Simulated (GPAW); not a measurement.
**CdTe: what the settings do to the optical spectrum**

Settings are changed, step by step, from a base run on CdTe. The cell comes from an older database entry, whose edges can differ from later determinations, mostly by under a per cent.

Program: GPAW 26.7.0. Level of theory: DFT, LDA, plane-wave PAW (GPAW data sets), scalar-relativistic, RPA, optical limit. Results are calculated unless marked as measured.

The database entry behind the starting cell differs from later determinations by our own check (an axis about 1.1 % short against later determinations), so it need not match the best structure at ambient conditions.

**1. Starting point**

Symmetry: F-43m, No. 216, cubic system. Conventional cell: a = 6.410 Å, b = 6.410 Å, c = 6.410 Å, α = 90.00°, β = 90.00°, γ = 90.00°. Nearest to Te lie 4 Cd at 2.78 Å. Nearest to Cd lie 4 Te at 2.78 Å. Farther neighbours and most contacts between anions are not listed.

**2. Ground state**

The self-consistent density comes first; it also tells whether there is a gap, which decides the occupations and the need for a Drude term.

This step: DFT, LDA, plane-wave PAW (GPAW data sets), scalar-relativistic, ground state (GPAW 26.7.0).

Contents of gs.py:

```python
from ase import Atoms
from ase.dft.bandgap import bandgap
from gpaw import GPAW, PW, FermiDirac

atoms = Atoms(['Te', 'Cd'],
              cell=[[0.000000000000, 3.205000000000, 3.205000000000],
                    [3.205000000000, 0.000000000000, 3.205000000000],
                    [3.205000000000, 3.205000000000, 0.000000000000]],
              scaled_positions=[[0.750000000000, 0.750000000000, 0.750000000000],
                                [0.000000000000, 0.000000000000, 0.000000000000]],
              pbc=[True, True, True])
atoms.calc = GPAW(mode=PW(500), xc='LDA', kpts={'size': (6, 6, 6), 'gamma': True},
                  occupations=FermiDirac(0.05), maxiter=150, txt='gs.txt')
print('energy (eV)', atoms.get_potential_energy())
print('Fermi level (eV)', atoms.calc.get_fermi_level())
print('valence electrons', atoms.calc.get_number_of_electrons())
print('gap (eV)', bandgap(atoms.calc, output=None)[0])
print('direct gap (eV)', bandgap(atoms.calc, direct=True, output=None)[0])
atoms.calc.write('gs.gpw')
```

Started as:

```bash
$ OMP_NUM_THREADS=1 python gs.py
```

Numbers of over 12 decimals in the logs are rounded to 6 here.

Output:

```text
__  _  _
 | _ |_)|_||  |
 |__||  | ||/\| - 26.7.0

Versions:
  Python: 3.12.14
  ASE:    3.29.0
  Numpy:  2.5.5
  Scipy:  1.18.1
  Libxc:  7.0.0

Input parameters:
  mode=PW(ecut=500.0),
  kpts=MonkhorstPack(size=(6, 6, 6), gamma=True),
  maxiter=150,
  occupations=Occupations(name='fermi-dirac', width=0.05, fixmagmom=False),
  xc=XC(name='LDA')

Diagonalizing LCAO Hamiltonian
Converting LCAO to pw mode

[...]
|          1 |        -4.574 |     2.000 |
|          2 |        -4.574 |     2.000 |
[...]
|         11 |         8.267 |     0.000 |
|         12 |         8.267 |     0.000 |

Gap: 0.610 eV
Transition (v -> c):
  (s=0, k=0, n=8, [0.00, 0.00, 0.00]) -> (s=0, k=0, n=9, [0.00, 0.00, 0.00])
No difference between direct/indirect transitions

--- standard output ---
energy (eV) -6.327577
Fermi level (eV) 4.109427
valence electrons 18.0
gap (eV) 0.609546
direct gap (eV) 0.609546
[key lines of the parts left out:]
Converged in 8 steps
Free energy:      -6.327590
dipole moment: (-16.656907, -16.656907, -16.656907)  # |e|*Ang
```

Wall time 6.8 s (1 thread of Arm Neoverse V1, shared host); peak memory 0.13 GiB.

Numbers from this step:

```
energy                 : -6.328 eV
Fermi energy           : 4.109 eV
gap on the k-mesh      : 0.6095 eV
direct gap on the mesh : 0.6095 eV
electrons              : 18
```

There is a gap, 0.61 eV on this mesh (points off the mesh can give less), so no carriers' term is needed.

**3. Bands for the response**

The response needs many more empty bands than the density does.

This step: DFT, LDA, plane-wave PAW (GPAW data sets), scalar-relativistic, bands at fixed density (GPAW 26.7.0).

Contents of nscf.py:

```python
from ase.dft.bandgap import bandgap
from gpaw import GPAW, FermiDirac

calc = GPAW('gs.gpw').fixed_density(kpts={'size': (9, 9, 9), 'gamma': True}, nbands=64, convergence={'bands': 58},
                                    occupations=FermiDirac(0.001), txt='nscf.txt')
print('gap (eV)', bandgap(calc, output=None)[0])
print('direct gap (eV)', bandgap(calc, direct=True, output=None)[0])
print('top band over the Fermi level (eV)', min(calc.get_eigenvalues(kpt=k)[57] for k in range(len(calc.get_ibz_k_points()))) - calc.get_fermi_level())
calc.write('full.gpw', mode='all')
```

Started as:

```bash
$ OMP_NUM_THREADS=1 python nscf.py
```

Output:

```text
Diagonalizing LCAO Hamiltonian
Converting LCAO to pw mode
convergence criteria:
- Maximum integral of absolute [eigenst]ate change: 4e-08 eV^2 / valence electron
maximum number of iterations: 150

SCF iterations
|iter     |      energy | eigst |  dens |
|iter:   1||             | +3.97 |       |
|iter:   2||             | +2.72 |       |
|iter:   3||             | +1.62 |       |
[...]
|iter:  13||             | -6.78 |       |
|iter:  14||             | -7.14 |       |
|iter:  15||             | -7.48c|       |
SCF steps: 15
  __  _  _
 | _ |_)|_||  |
 |__||  | ||/\| - 26.7.0

Versions:
  Python: 3.12.14
  ASE:    3.29.0
  Numpy:  2.5.5
  Scipy:  1.18.1
  Libxc:  7.0.0

Input parameters:
  mode=PW(ecut=500.0),
  convergence={'bands': 58},
  gpts=array([24, 24, 24]),
  kpts=MonkhorstPack(size=(9, 9, 9), gamma=True),
  maxiter=150,
  nbands=64,
  occupations=Occupations(name='fermi-dirac', width=0.001, fixmagmom=False),
  parallel={},
  xc=XC(name='LDA')

--- standard output ---
gap (eV) 0.609546
direct gap (eV) 0.609546
top band over the Fermi level (eV) 37.928783
```

It took 1.8 min on 1 thread; peak memory 0.21 GiB.

**4. Dielectric function, RPA**

Transitions between filled and empty bands, summed over the zone, give the optical response, so mesh, band count and broadening shape it.

The induced potential is part of this response.

This step: DFT, LDA, plane-wave PAW (GPAW data sets), scalar-relativistic, RPA, optical limit (GPAW 26.7.0).

Contents of df.py:

```python
from gpaw.response.df import DielectricFunction

df = DielectricFunction('full.gpw', frequencies={'type': 'nonlinear', 'domega0': 0.03, 'omega2': 8},
                        ecut=50,
                        eta=0.15,
                        nbands=58,
                        txt='df.txt')
for direction in ['x']:
    df.get_dielectric_function(xc='RPA', direction=direction, filename=f'df_{direction}.csv')
```

Started as:

```bash
$ OMP_NUM_THREADS=1 python df.py
```

Output:

```text
Using integrator: PointIntegrator
NonLinearFrequencyDescriptor(from 0.000 to 54.352 eV, 476 points)
Nonperiodic BCs:  [False False False]
Using integrator: PointIntegrator
NonLinearFrequencyDescriptor(from 0.000 to 54.352 eV, 476 points)
Nonperiodic BCs:  [False False False]

Calculating chi0 body with:
    Ground state adapter containing:
    Number of spins: 1
    Number of kpoints: 729
    Number of irreducible kpoints: 35
    Number of completely occupied states: 9
    Number of partially occupied states: 9

    Linear response parametrization:
    q_c: [0.0, 0.0, 0.0]
[...]
Calculating chi0 optical extensions with:
    Ground state adapter containing:
    Number of spins: 1
    Number of kpoints: 729
    Number of irreducible kpoints: 35
    Number of completely occupied states: 9
    Number of partially occupied states: 9

    Linear response parametrization:
    Number of frequency points: 476
    Planewave cutoff: 50.0
    Number of bands: 58
    Number of planewaves: 59
    Broadening (eta): 0.15
Integrating chi0 head and wings.

Symmetries of q_c:
    Direct symmetries (Uq -> q): 24
    Indirect symmetries (TUq -> q): 24
In total 48 allowed symmetries.

35 groups of equivalent kpoints. 95.198903% reduction.

Integral kind: spectral function wings
```

The job ended after 13 s (1 thread; peak memory 0.3 GiB).

This step gave:

```
electronic dielectric constant ε∞, mean over x, y and z (by symmetry where fewer were run) : 11.17
```

The Im ε, E ∥ x has structure finer than the step of the table below, so its rows give means over 0.5 eV, whole bins alone (the curve runs from 0 to 14.0 eV). Peaks (eV: height): 0.62: 6.02, 1.59: 4.49, 2.47: 7.00, 3.30: 8.04, 4.29: 12.7, 5.08: 9.10.

Sum at mesh points, not converged in k; values under the direct gap are tails of Lorentzian lines. Table of Im ε, E ∥ x by photon energy; means over each step:

| photon energy (eV) | Im ε, E ∥ x |
| --- | --- |
| 0.5 | 3.51 |
| 1.0 | 1.53 |
| 1.5 | 3.00 |
| 2.0 | 3.74 |
| 2.5 | 6.34 |
| 3.0 | 6.99 |
| 3.5 | 6.62 |
| 4.0 | 8.07 |
| 4.5 | 10.3 |
| 5.0 | 8.48 |
| 5.5 | 6.81 |
| 6.0 | 5.51 |
| 6.5 | 4.90 |
| 7.0 | 3.65 |
| 7.5 | 3.10 |
| 8.0 | 2.24 |
| 8.5 | 1.68 |
| 9.0 | 1.47 |
| 9.5 | 1.28 |
| 10.0 | 1.14 |
| 10.5 | 0.900 |
| 11.0 | 0.923 |
| 11.5 | 0.959 |
| 12.0 | 0.668 |
| 12.5 | 0.648 |
| 13.0 | 0.743 |
| 13.5 | 0.651 |

**5. Scissors of 0.4 eV**

The gap is opened by hand; the transitions move up and the static response falls.

df.py: that of step 4 with these lines changed.

```diff
@@ -6,2 +6,3 @@
                         nbands=58,
+                        eshift=0.4,
                         txt='df.txt')
```

Started as:

```bash
$ OMP_NUM_THREADS=1 python df.py
```

Output:

```text
Using integrator: PointIntegrator
NonLinearFrequencyDescriptor(from 0.000 to 54.352 eV, 476 points)
Nonperiodic BCs:  [False False False]
Using integrator: PointIntegrator
NonLinearFrequencyDescriptor(from 0.000 to 54.352 eV, 476 points)
Nonperiodic BCs:  [False False False]

Calculating chi0 body with:
    Ground state adapter containing:
    Number of spins: 1
    Number of kpoints: 729
    Number of irreducible kpoints: 35
    Number of completely occupied states: 9
    Number of partially occupied states: 9

    Linear response parametrization:
    q_c: [0.0, 0.0, 0.0]
[...]
Calculating chi0 optical extensions with:
    Ground state adapter containing:
    Number of spins: 1
    Number of kpoints: 729
    Number of irreducible kpoints: 35
    Number of completely occupied states: 9
    Number of partially occupied states: 9

    Linear response parametrization:
    Number of frequency points: 476
    Planewave cutoff: 50.0
    Number of bands: 58
    Number of planewaves: 59
    Broadening (eta): 0.15
Integrating chi0 head and wings.

Symmetries of q_c:
    Direct symmetries (Uq -> q): 24
    Indirect symmetries (TUq -> q): 24
In total 48 allowed symmetries.

35 groups of equivalent kpoints. 95.198903% reduction.

Integral kind: spectral function wings
```

It took 13 s on 1 thread; peak memory 0.3 GiB.

This step gave:

| Property | Result |
| --- | --- |
| electronic dielectric constant ε∞, mean over x, y and z (by symmetry where fewer were run) | 9.385 |

The Im ε has structure finer than the step of the table below, so its rows give means over 0.5 eV, whole bins alone (the curve runs from 0 to 14.0 eV). Peaks (eV: height): base run 0.62: 6.02, 1.59: 4.49, 2.47: 7.00, 3.30: 8.04, 4.29: 12.7, 5.08: 9.10; scissors of 0.4 eV 1.01: 6.18, 1.99: 4.55, 2.86: 7.03, 3.68: 8.06, 4.70: 12.7, 5.47: 9.13.

The runs together. Table of Im ε by photon energy; means over each step:

| photon energy (eV) | base run | scissors of 0.4 eV |
| --- | --- | --- |
| 0.5 | 3.51 | 0.623 |
| 1.0 | 1.53 | 3.92 |
| 1.5 | 3.00 | 1.35 |
| 2.0 | 3.74 | 3.22 |
| 2.5 | 6.34 | 4.64 |
| 3.0 | 6.99 | 6.24 |
| 3.5 | 6.62 | 7.37 |
| 4.0 | 8.07 | 6.18 |
| 4.5 | 10.3 | 9.50 |
| 5.0 | 8.48 | 9.28 |
| 5.5 | 6.81 | 8.71 |
| 6.0 | 5.51 | 6.22 |
| 6.5 | 4.90 | 5.53 |
| 7.0 | 3.65 | 4.73 |
| 7.5 | 3.10 | 3.47 |
| 8.0 | 2.24 | 2.94 |
| 8.5 | 1.68 | 2.15 |
| 9.0 | 1.47 | 1.61 |
| 9.5 | 1.28 | 1.47 |
| 10.0 | 1.14 | 1.25 |
| 10.5 | 0.900 | 1.09 |
| 11.0 | 0.923 | 0.904 |
| 11.5 | 0.959 | 0.954 |
| 12.0 | 0.668 | 0.925 |
| 12.5 | 0.648 | 0.646 |
| 13.0 | 0.743 | 0.664 |
| 13.5 | 0.651 | 0.746 |

ε∞ goes from 11.2 to 9.39, at about the same cost with the bands' step included (this step alone took 13 s, against 13 s).

**6. Scissors of 0.8 eV**

A scissors shift moves all empty bands up rigidly, as a cheap stand-in for the quasiparticle correction.

df.py: that of step 5 with these lines changed.

```diff
@@ -6,3 +6,3 @@
                         nbands=58,
-                        eshift=0.4,
+                        eshift=0.8,
                         txt='df.txt')
```

Started as:

```bash
$ OMP_NUM_THREADS=1 python df.py
```

Output:

```text
Using integrator: PointIntegrator
NonLinearFrequencyDescriptor(from 0.000 to 54.352 eV, 476 points)
Nonperiodic BCs:  [False False False]
Using integrator: PointIntegrator
NonLinearFrequencyDescriptor(from 0.000 to 54.352 eV, 476 points)
Nonperiodic BCs:  [False False False]

Calculating chi0 body with:
    Ground state adapter containing:
    Number of spins: 1
    Number of kpoints: 729
    Number of irreducible kpoints: 35
    Number of completely occupied states: 9
    Number of partially occupied states: 9

    Linear response parametrization:
    q_c: [0.0, 0.0, 0.0]
[...]
Calculating chi0 optical extensions with:
    Ground state adapter containing:
    Number of spins: 1
    Number of kpoints: 729
    Number of irreducible kpoints: 35
    Number of completely occupied states: 9
    Number of partially occupied states: 9

    Linear response parametrization:
    Number of frequency points: 476
    Planewave cutoff: 50.0
    Number of bands: 58
    Number of planewaves: 59
    Broadening (eta): 0.15
Integrating chi0 head and wings.

Symmetries of q_c:
    Direct symmetries (Uq -> q): 24
    Indirect symmetries (TUq -> q): 24
In total 48 allowed symmetries.

35 groups of equivalent kpoints. 95.198903% reduction.

Integral kind: spectral function wings
```

It took 13 s on 1 thread; peak memory 0.3 GiB.

Numbers from this step:

* electronic dielectric constant ε∞, mean over x, y and z (by symmetry where fewer were run): 8.319
* main peak of Im epsilon, first axis: 5.089 eV

The Im ε has structure finer than the step of the table below, so its rows give means over 0.25 eV, whole bins alone (the curve runs from 0 to 14.0 eV). Peaks (eV: height): base run 0.619: 6.02, 1.591: 4.49, 2.470: 7.00, 3.302: 8.04, 4.290: 12.7, 5.077: 9.10; scissors of 0.8 eV 1.417: 6.17, 2.394: 4.52, 3.261: 7.05, 4.112: 8.07, 5.077: 12.8, 5.867: 9.17.

The runs together. Table of Im ε by photon energy; means over each step:

| photon energy (eV) | base run | scissors of 0.8 eV |
| --- | --- | --- |
| 0.25 | 0.866 | 0.0780 |
| 0.50 | 3.99 | 0.181 |
| 0.75 | 3.65 | 0.367 |
| 1.00 | 1.25 | 0.883 |
| 1.25 | 1.36 | 3.29 |
| 1.50 | 3.52 | 4.55 |
| 1.75 | 2.89 | 1.52 |
| 2.00 | 3.21 | 1.28 |
| 2.25 | 6.46 | 3.06 |
| 2.50 | 6.52 | 3.37 |
| 2.75 | 5.87 | 2.81 |
| 3.00 | 7.10 | 6.08 |
| 3.25 | 7.72 | 6.75 |
| 3.50 | 6.33 | 5.81 |
| 3.75 | 5.76 | 6.91 |
| 4.00 | 7.62 | 7.71 |
| 4.25 | 12.0 | 6.70 |
| 4.50 | 10.4 | 5.91 |
| 4.75 | 7.62 | 6.86 |
| 5.00 | 8.68 | 11.5 |
| 5.25 | 8.71 | 11.3 |
| 5.50 | 6.69 | 7.84 |
| 5.75 | 5.41 | 8.47 |
| 6.00 | 5.54 | 8.94 |
| 6.25 | 5.44 | 7.29 |
| 6.50 | 4.77 | 5.49 |
| 6.75 | 4.53 | 5.56 |
| 7.00 | 3.53 | 5.55 |
| 7.25 | 3.30 | 4.91 |
| 7.50 | 3.21 | 4.70 |
| 7.75 | 2.50 | 3.76 |
| 8.00 | 2.28 | 3.30 |
| 8.25 | 1.91 | 3.38 |
| 8.50 | 1.68 | 2.64 |
| 8.75 | 1.48 | 2.38 |
| 9.00 | 1.48 | 2.01 |
| 9.25 | 1.41 | 1.76 |
| 9.50 | 1.26 | 1.52 |
| 9.75 | 1.21 | 1.52 |
| 10.00 | 1.19 | 1.45 |
| 10.25 | 0.945 | 1.30 |
| 10.50 | 0.908 | 1.24 |
| 10.75 | 0.886 | 1.23 |
| 11.00 | 0.925 | 1.01 |
| 11.25 | 0.976 | 0.919 |
| 11.50 | 0.977 | 0.905 |
| 11.75 | 0.829 | 0.930 |
| 12.00 | 0.645 | 0.982 |
| 12.25 | 0.628 | 1.00 |
| 12.50 | 0.649 | 0.889 |
| 12.75 | 0.677 | 0.685 |
| 13.00 | 0.761 | 0.630 |
| 13.25 | 0.713 | 0.663 |
| 13.50 | 0.652 | 0.669 |
| 13.75 | 0.596 | 0.764 |

ε∞ goes from 11.2 to 8.32, at about the same cost with the bands' step included (this step alone took 13 s, against 13 s).

**7. Scissors of 1.2 eV**

df.py: that of step 6 with these lines changed.

```diff
@@ -6,3 +6,3 @@
                         nbands=58,
-                        eshift=0.8,
+                        eshift=1.2,
                         txt='df.txt')
```

Started as:

```bash
$ OMP_NUM_THREADS=1 python df.py
```

Output:

```text
Using integrator: PointIntegrator
NonLinearFrequencyDescriptor(from 0.000 to 54.352 eV, 476 points)
Nonperiodic BCs:  [False False False]
Using integrator: PointIntegrator
NonLinearFrequencyDescriptor(from 0.000 to 54.352 eV, 476 points)
Nonperiodic BCs:  [False False False]

Calculating chi0 body with:
    Ground state adapter containing:
    Number of spins: 1
    Number of kpoints: 729
    Number of irreducible kpoints: 35
    Number of completely occupied states: 9
    Number of partially occupied states: 9

    Linear response parametrization:
    q_c: [0.0, 0.0, 0.0]
[...]
Calculating chi0 optical extensions with:
    Ground state adapter containing:
    Number of spins: 1
    Number of kpoints: 729
    Number of irreducible kpoints: 35
    Number of completely occupied states: 9
    Number of partially occupied states: 9

    Linear response parametrization:
    Number of frequency points: 476
    Planewave cutoff: 50.0
    Number of bands: 58
    Number of planewaves: 59
    Broadening (eta): 0.15
Integrating chi0 head and wings.

Symmetries of q_c:
    Direct symmetries (Uq -> q): 24
    Indirect symmetries (TUq -> q): 24
In total 48 allowed symmetries.

35 groups of equivalent kpoints. 95.198903% reduction.

Integral kind: spectral function wings
```

It took 13 s on 1 thread; peak memory 0.3 GiB.

This step gave:

| Quantity | Value |
| --- | --- |
| electronic dielectric constant ε∞, mean over x, y and z (by symmetry where fewer were run) | 7.569 |
| main peak of Im epsilon, first axis | 5.487 eV |

The Im ε has structure finer than the step of the table below, so its rows give means over 0.5 eV, whole bins alone (the curve runs from 0 to 14.0 eV). Peaks (eV: height): base run 0.62: 6.02, 1.59: 4.49, 2.47: 7.00, 3.30: 8.04, 4.29: 12.7, 5.08: 9.10; scissors of 1.2 eV 1.80: 6.18, 2.78: 4.60, 3.68: 7.02, 4.52: 8.09, 5.47: 12.8, 6.28: 9.19.

The runs together. Table of Im ε by photon energy; means over each step:

| photon energy (eV) | base run | scissors of 1.2 eV |
| --- | --- | --- |
| 0.5 | 3.51 | 0.0949 |
| 1.0 | 1.53 | 0.292 |
| 1.5 | 3.00 | 1.86 |
| 2.0 | 3.74 | 3.27 |
| 2.5 | 6.34 | 2.02 |
| 3.0 | 6.99 | 3.13 |
| 3.5 | 6.62 | 6.31 |
| 4.0 | 8.07 | 6.31 |
| 4.5 | 10.3 | 7.30 |
| 5.0 | 8.48 | 6.26 |
| 5.5 | 6.81 | 11.4 |
| 6.0 | 5.51 | 8.19 |
| 6.5 | 4.90 | 8.29 |
| 7.0 | 3.65 | 5.56 |
| 7.5 | 3.10 | 5.30 |
| 8.0 | 2.24 | 4.32 |
| 8.5 | 1.68 | 3.38 |
| 9.0 | 1.47 | 2.57 |
| 9.5 | 1.28 | 1.92 |
| 10.0 | 1.14 | 1.54 |
| 10.5 | 0.900 | 1.40 |
| 11.0 | 0.923 | 1.25 |
| 11.5 | 0.959 | 0.981 |
| 12.0 | 0.668 | 0.924 |
| 12.5 | 0.648 | 0.997 |
| 13.0 | 0.743 | 0.812 |
| 13.5 | 0.651 | 0.649 |

ε∞ goes from 11.2 to 7.57, at about the same cost with the bands' step included (this step alone took 13 s, against 13 s).

**8. Scissors of 1.6 eV**

df.py: that of step 7 with these lines changed.

```diff
@@ -6,3 +6,3 @@
                         nbands=58,
-                        eshift=1.2,
+                        eshift=1.6,
                         txt='df.txt')
```

Started as:

```bash
$ OMP_NUM_THREADS=1 python df.py
```

Output:

```text
Using integrator: PointIntegrator
NonLinearFrequencyDescriptor(from 0.000 to 54.352 eV, 476 points)
Nonperiodic BCs:  [False False False]
Using integrator: PointIntegrator
NonLinearFrequencyDescriptor(from 0.000 to 54.352 eV, 476 points)
Nonperiodic BCs:  [False False False]

Calculating chi0 body with:
    Ground state adapter containing:
    Number of spins: 1
    Number of kpoints: 729
    Number of irreducible kpoints: 35
    Number of completely occupied states: 9
    Number of partially occupied states: 9

    Linear response parametrization:
    q_c: [0.0, 0.0, 0.0]
[...]
Calculating chi0 optical extensions with:
    Ground state adapter containing:
    Number of spins: 1
    Number of kpoints: 729
    Number of irreducible kpoints: 35
    Number of completely occupied states: 9
    Number of partially occupied states: 9

    Linear response parametrization:
    Number of frequency points: 476
    Planewave cutoff: 50.0
    Number of bands: 58
    Number of planewaves: 59
    Broadening (eta): 0.15
Integrating chi0 head and wings.

Symmetries of q_c:
    Direct symmetries (Uq -> q): 24
    Indirect symmetries (TUq -> q): 24
In total 48 allowed symmetries.

35 groups of equivalent kpoints. 95.198903% reduction.

Integral kind: spectral function wings
```

The job ended after 13 s (1 thread; peak memory 0.3 GiB).

This step gave:

```
electronic dielectric constant ε∞, mean over x, y and z (by symmetry where fewer were run) : 6.999
main peak of Im epsilon, first axis                                                        : 5.888 eV
```

(Continued in part 2 of 2.)

[Machine, clock and banner lines and Python warnings are left out of the logs.]

[Logs are printed without paths, hosts, clocks, repeated set-up lines and the standing remarks that a program may print on its own settings, such as how far it seeks lower states.]

[Hosts, paths, dates, database ids (printed as entryN), source tags and the programs' standing remarks are cut or masked in the printed files.]
